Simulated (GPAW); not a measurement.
# Dielectric function and optical constants of Cu3N, part 2 of 2

Wanted: where Cu3N starts to absorb, how strongly, and its refractive index. The cell comes from an older database entry, whose edges can differ from later determinations, mostly by under a per cent.

GPAW 26.7.0; DFT, PBE, plane-wave PAW (GPAW data sets), scalar-relativistic, RPA, optical limit.

So far. Step 2 (Ground state): There is a gap, 0.17 eV on this mesh (points off the mesh can give less), so no carriers' term is needed.

The database entry behind the starting cell differs from later determinations by our own check (0.1 to 0.3 % short, probably kX units), so it need not match the best structure at ambient conditions.

## 4. Dielectric function, RPA

Transitions between filled and empty bands, summed over the zone, give the optical response, so mesh, band count and broadening shape it.

The induced potential is part of this response.

This step: DFT, PBE, plane-wave PAW (GPAW data sets), scalar-relativistic, RPA, optical limit (GPAW 26.7.0).

Input file df.py:

```python
from gpaw.response.df import DielectricFunction

df = DielectricFunction('full.gpw', frequencies={'type': 'nonlinear', 'domega0': 0.03, 'omega2': 8},
                        ecut=60,
                        eta=0.2,
                        nbands=47,
                        txt='df.txt')
for direction in ['x']:
    df.get_dielectric_function(xc='RPA', direction=direction, filename=f'df_{direction}.csv')
```

The run is started by

```bash
> OMP_NUM_THREADS=1 python df.py
```

Output:

```text
Using integrator: PointIntegrator
NonLinearFrequencyDescriptor(from 0.000 to 51.823 eV, 470 points)
Nonperiodic BCs:  [False False False]
Using integrator: PointIntegrator
NonLinearFrequencyDescriptor(from 0.000 to 51.823 eV, 470 points)
Nonperiodic BCs:  [False False False]

Calculating chi0 body with:
    Ground state adapter containing:
    Number of spins: 1
    Number of kpoints: 512
    Number of irreducible kpoints: 35
    Number of completely occupied states: 19
    Number of partially occupied states: 19

    Linear response parametrization:
    q_c: [0.0, 0.0, 0.0]
    Number of frequency points: 470
    Planewave cutoff: 60.0
    Number of bands: 47
    Number of planewaves: 57
    Broadening (eta): 0.2

Integrating chi0 body.

Symmetries of q_c:
    Direct symmetries (Uq -> q): 48
    Indirect symmetries (TUq -> q): 0
In total 48 allowed symmetries.

35 groups of equivalent kpoints. 93.1640625% reduction.

Integral kind: spectral function

Calculating chi0 optical extensions with:
    Ground state adapter containing:
    Number of spins: 1
    Number of kpoints: 512
    Number of irreducible kpoints: 35
    Number of completely occupied states: 19
    Number of partially occupied states: 19

    Linear response parametrization:
    Number of frequency points: 470
    Planewave cutoff: 60.0
    Number of bands: 47
    Number of planewaves: 57
    Broadening (eta): 0.2
Integrating chi0 head and wings.

Symmetries of q_c:
    Direct symmetries (Uq -> q): 48
    Indirect symmetries (TUq -> q): 0
In total 48 allowed symmetries.

35 groups of equivalent kpoints. 93.1640625% reduction.

Integral kind: spectral function wings
```

Elapsed: 6.9 s, on 1 thread of Arm Neoverse V2, shared host; peak memory 0.29 GiB.

Numbers from this step:

| Quantity | Value |
| --- | --- |
| electronic dielectric constant ε∞, mean over x, y and z (by symmetry where fewer were run) | 16.47 |
| centre of weight of the strongest loss peak in the window | 15.71 eV |

Some rows of df_x.csv (energy; Re and Im without local fields; Re and Im with them):

```text
0.000000, 17.417841, 0.000000, 16.468649, 0.000000
0.555532, 19.696224, 3.716354, 18.614558, 3.505279
1.143969, 18.366650, 14.608769, 17.415477, 13.611837
1.768324, 4.453432, 7.751870, 4.104031, 7.327942
2.431988, 5.952346, 10.293127, 5.806832, 9.456276
3.138794, 5.226360, 7.308767, 5.013501, 6.732340
3.893091, -0.350732, 7.103717, -0.218693, 6.916635
4.699832, 1.334726, 4.997289, 1.375288, 4.736886
5.564682, 1.095113, 4.310669, 1.125662, 4.096715
6.494155, 0.298061, 3.961091, 0.251717, 3.926671
7.495775, 0.210211, 3.132322, 0.150313, 3.007942
8.578281, 0.287399, 3.169578, 0.152153, 2.998818
9.751884, -0.404304, 2.708362, -0.349426, 2.553065
11.028587, -0.536953, 1.643654, -0.551585, 1.524755
12.422601, -0.006480, 1.681915, 0.057765, 1.357054
13.950874, -0.150955, 1.083180, -0.062926, 0.912642
15.633783, 0.011849, 0.777854, 0.178456, 0.668085
17.496047, 0.438181, 0.542482, 0.508471, 0.448510
19.567954, 0.594015, 0.559830, 0.663807, 0.459254
```

Sum at mesh points, not converged in k; values under the direct gap are tails of Lorentzian lines. Table of Im ε, E ∥ x by photon energy; read off at these points:

```csv
photon energy (eV),"Im ε, E ∥ x"
0.00,0
0.50,2.74
1.00,8.80
1.28,17.6
1.50,13.1
2.00,6.66
2.50,10.0
3.00,5.62
3.50,8.72
3.59,9.02
4.00,6.05
4.50,4.42
5.00,4.54
5.50,4.14
6.00,4.42
6.50,3.92
7.00,3.64
7.50,3.00
8.00,2.80
8.50,3.07
9.00,2.99
9.50,2.68
10.00,2.34
10.50,2.13
11.00,1.55
11.50,1.28
12.00,1.23
12.50,1.38
13.00,1.25
13.50,1.01
14.00,0.895
14.50,0.801
15.00,0.746
15.50,0.661
16.00,0.589
16.50,0.445
17.00,0.410
17.50,0.449
18.00,0.467
18.50,0.468
19.00,0.453
19.50,0.460
20.00,0.480
20.50,0.564
21.00,0.567
21.50,0.577
```

Sum at mesh points, not converged in k. The reflectivity at normal incidence, E ∥ x by photon energy; read off at these points:

```csv
photon energy (eV),"reflectivity at normal incidence, E ∥ x (%)"
0.00,36.6
0.50,38.9
1.00,41.0
1.28,46.4
1.50,42.5
2.00,29.5
2.50,36.4
2.59,37.4
3.00,25.7
3.50,34.5
3.76,38.1
4.00,34.3
4.50,24.1
5.00,24.7
5.50,23.5
6.00,24.8
6.33,27.1
6.50,26.0
7.00,25.7
7.50,22.9
8.00,20.0
8.50,22.5
9.00,22.1
9.50,24.4
10.00,25.2
10.50,29.0
10.74,29.6
11.00,28.5
11.50,22.8
12.00,16.2
12.50,17.2
13.00,22.3
13.50,17.6
14.00,18.5
14.50,16.3
15.00,14.3
15.50,12.6
16.00,12.8
16.50,9.44
17.00,6.07
17.50,4.27
18.00,3.89
18.50,3.62
19.00,3.10
19.50,2.65
20.00,2.35
20.50,2.76
21.00,3.05
21.50,3.18
```

Sum at mesh points, not converged in k; values under the direct gap are tails of Lorentzian lines. Loss function −Im 1/ε at q → 0, E ∥ x against energy loss; read off at these points:

```csv
energy loss (eV),"loss function −Im 1/ε at q → 0, E ∥ x"
0.0,0
1.0,0.0230
2.0,0.0759
3.0,0.115
4.0,0.165
5.0,0.205
6.0,0.215
7.0,0.275
8.0,0.348
9.0,0.332
10.0,0.418
11.0,0.570
12.0,0.810
13.0,0.771
14.0,1.11
15.0,1.31
16.0,1.58
16.3,1.74
17.0,1.26
18.0,0.907
19.0,0.790
20.0,0.645
21.0,0.704
```

The Im ε, E ∥ x has structure finer than the step of the table below, so its rows give means over 1 eV, whole bins alone (the curve runs from 0 to 21.9 eV). Peaks (eV: height): without local fields 1.3: 18.7, 2.5: 10.9, 3.6: 9.55; with local fields 1.3: 17.6, 2.5: 10.2, 3.6: 9.03.

Sum at mesh points, not converged in k; values under the direct gap are tails of Lorentzian lines. Im ε, E ∥ x against photon energy; means over each step:

```csv
photon energy (eV),without local fields,with local fields
1,11.1,10.5
2,8.94,8.34
3,8.05,7.53
4,6.76,6.48
5,4.74,4.53
6,4.41,4.30
7,3.63,3.53
8,3.07,2.93
9,3.15,2.89
10,2.60,2.43
11,1.73,1.59
12,1.52,1.26
13,1.39,1.21
14,1.11,0.917
15,0.866,0.733
16,0.636,0.577
17,0.492,0.426
18,0.545,0.465
19,0.544,0.457
20,0.607,0.492
21,0.652,0.574
```

From ε follow the optical constants at some laser and lamp lines:

```csv
wavelength (nm),n,k,R (%),1/α
1550,4.25,0.914,40.1,135 nm
800,2.76,2.108,40.6,30 nm
633,2.75,1.170,28.7,43 nm
405,2.48,1.207,26.9,27 nm
308,1.71,1.725,33.7,14 nm
248,1.72,1.321,24.7,15 nm
193,1.47,1.385,26.7,11 nm
```

Below the direct gap, k and the depth come from the tails of the Lorentzian lines, not from transitions.

Rows near the edge hang on the gap, which this functional as a rule makes too small, and phonon-assisted absorption is left out.

## 5. What came out

| Property | Result |
| --- | --- |
| electronic dielectric constant ε∞, mean over x, y and z (by symmetry where fewer were run) (RPA) | 16.5 |
| centre of weight of the strongest loss peak in the window, first axis | 15.7 eV |

What this shows: At this level (PBE, RPA) Cu3N has ε∞ = 16.5 and n = 4.25 at 1550 nm. On the mesh the gap is 0.17 eV and the least direct gap 0.71 eV, so on this mesh the band edges lie at different points. Local fields change the static value along x from 17.42 to 16.47 (-5 %). Excitons and phonon-assisted transitions are missing; PBE gaps are as a rule too small, which pulls the onset down and ε∞ up. The gap is small and seen on the mesh alone; bands may touch between the points, and no carriers' term was added. In this version of GPAW the matrix elements of the optical limit are incomplete, which can lower ε − 1 by up to a tenth where first-row anions or d states rule, and shift it by more in d metals. The sum runs over mesh points 0.21 Å⁻¹ apart with no interpolation, so peaks are partly noise of the mesh; over so small a direct gap single mesh points weigh heavily, so ε∞, n and their changes from run to run can be far off.

[Machine, clock and banner lines and Python warnings are left out of the logs.]

[Logs are printed without paths, hosts, clocks, repeated set-up lines and the standing remarks that a program may print on its own settings, such as how far it seeks lower states.]

[Hosts, paths, dates, database ids (printed as entryN), source tags and the programs' standing remarks are cut or masked in the printed files.]
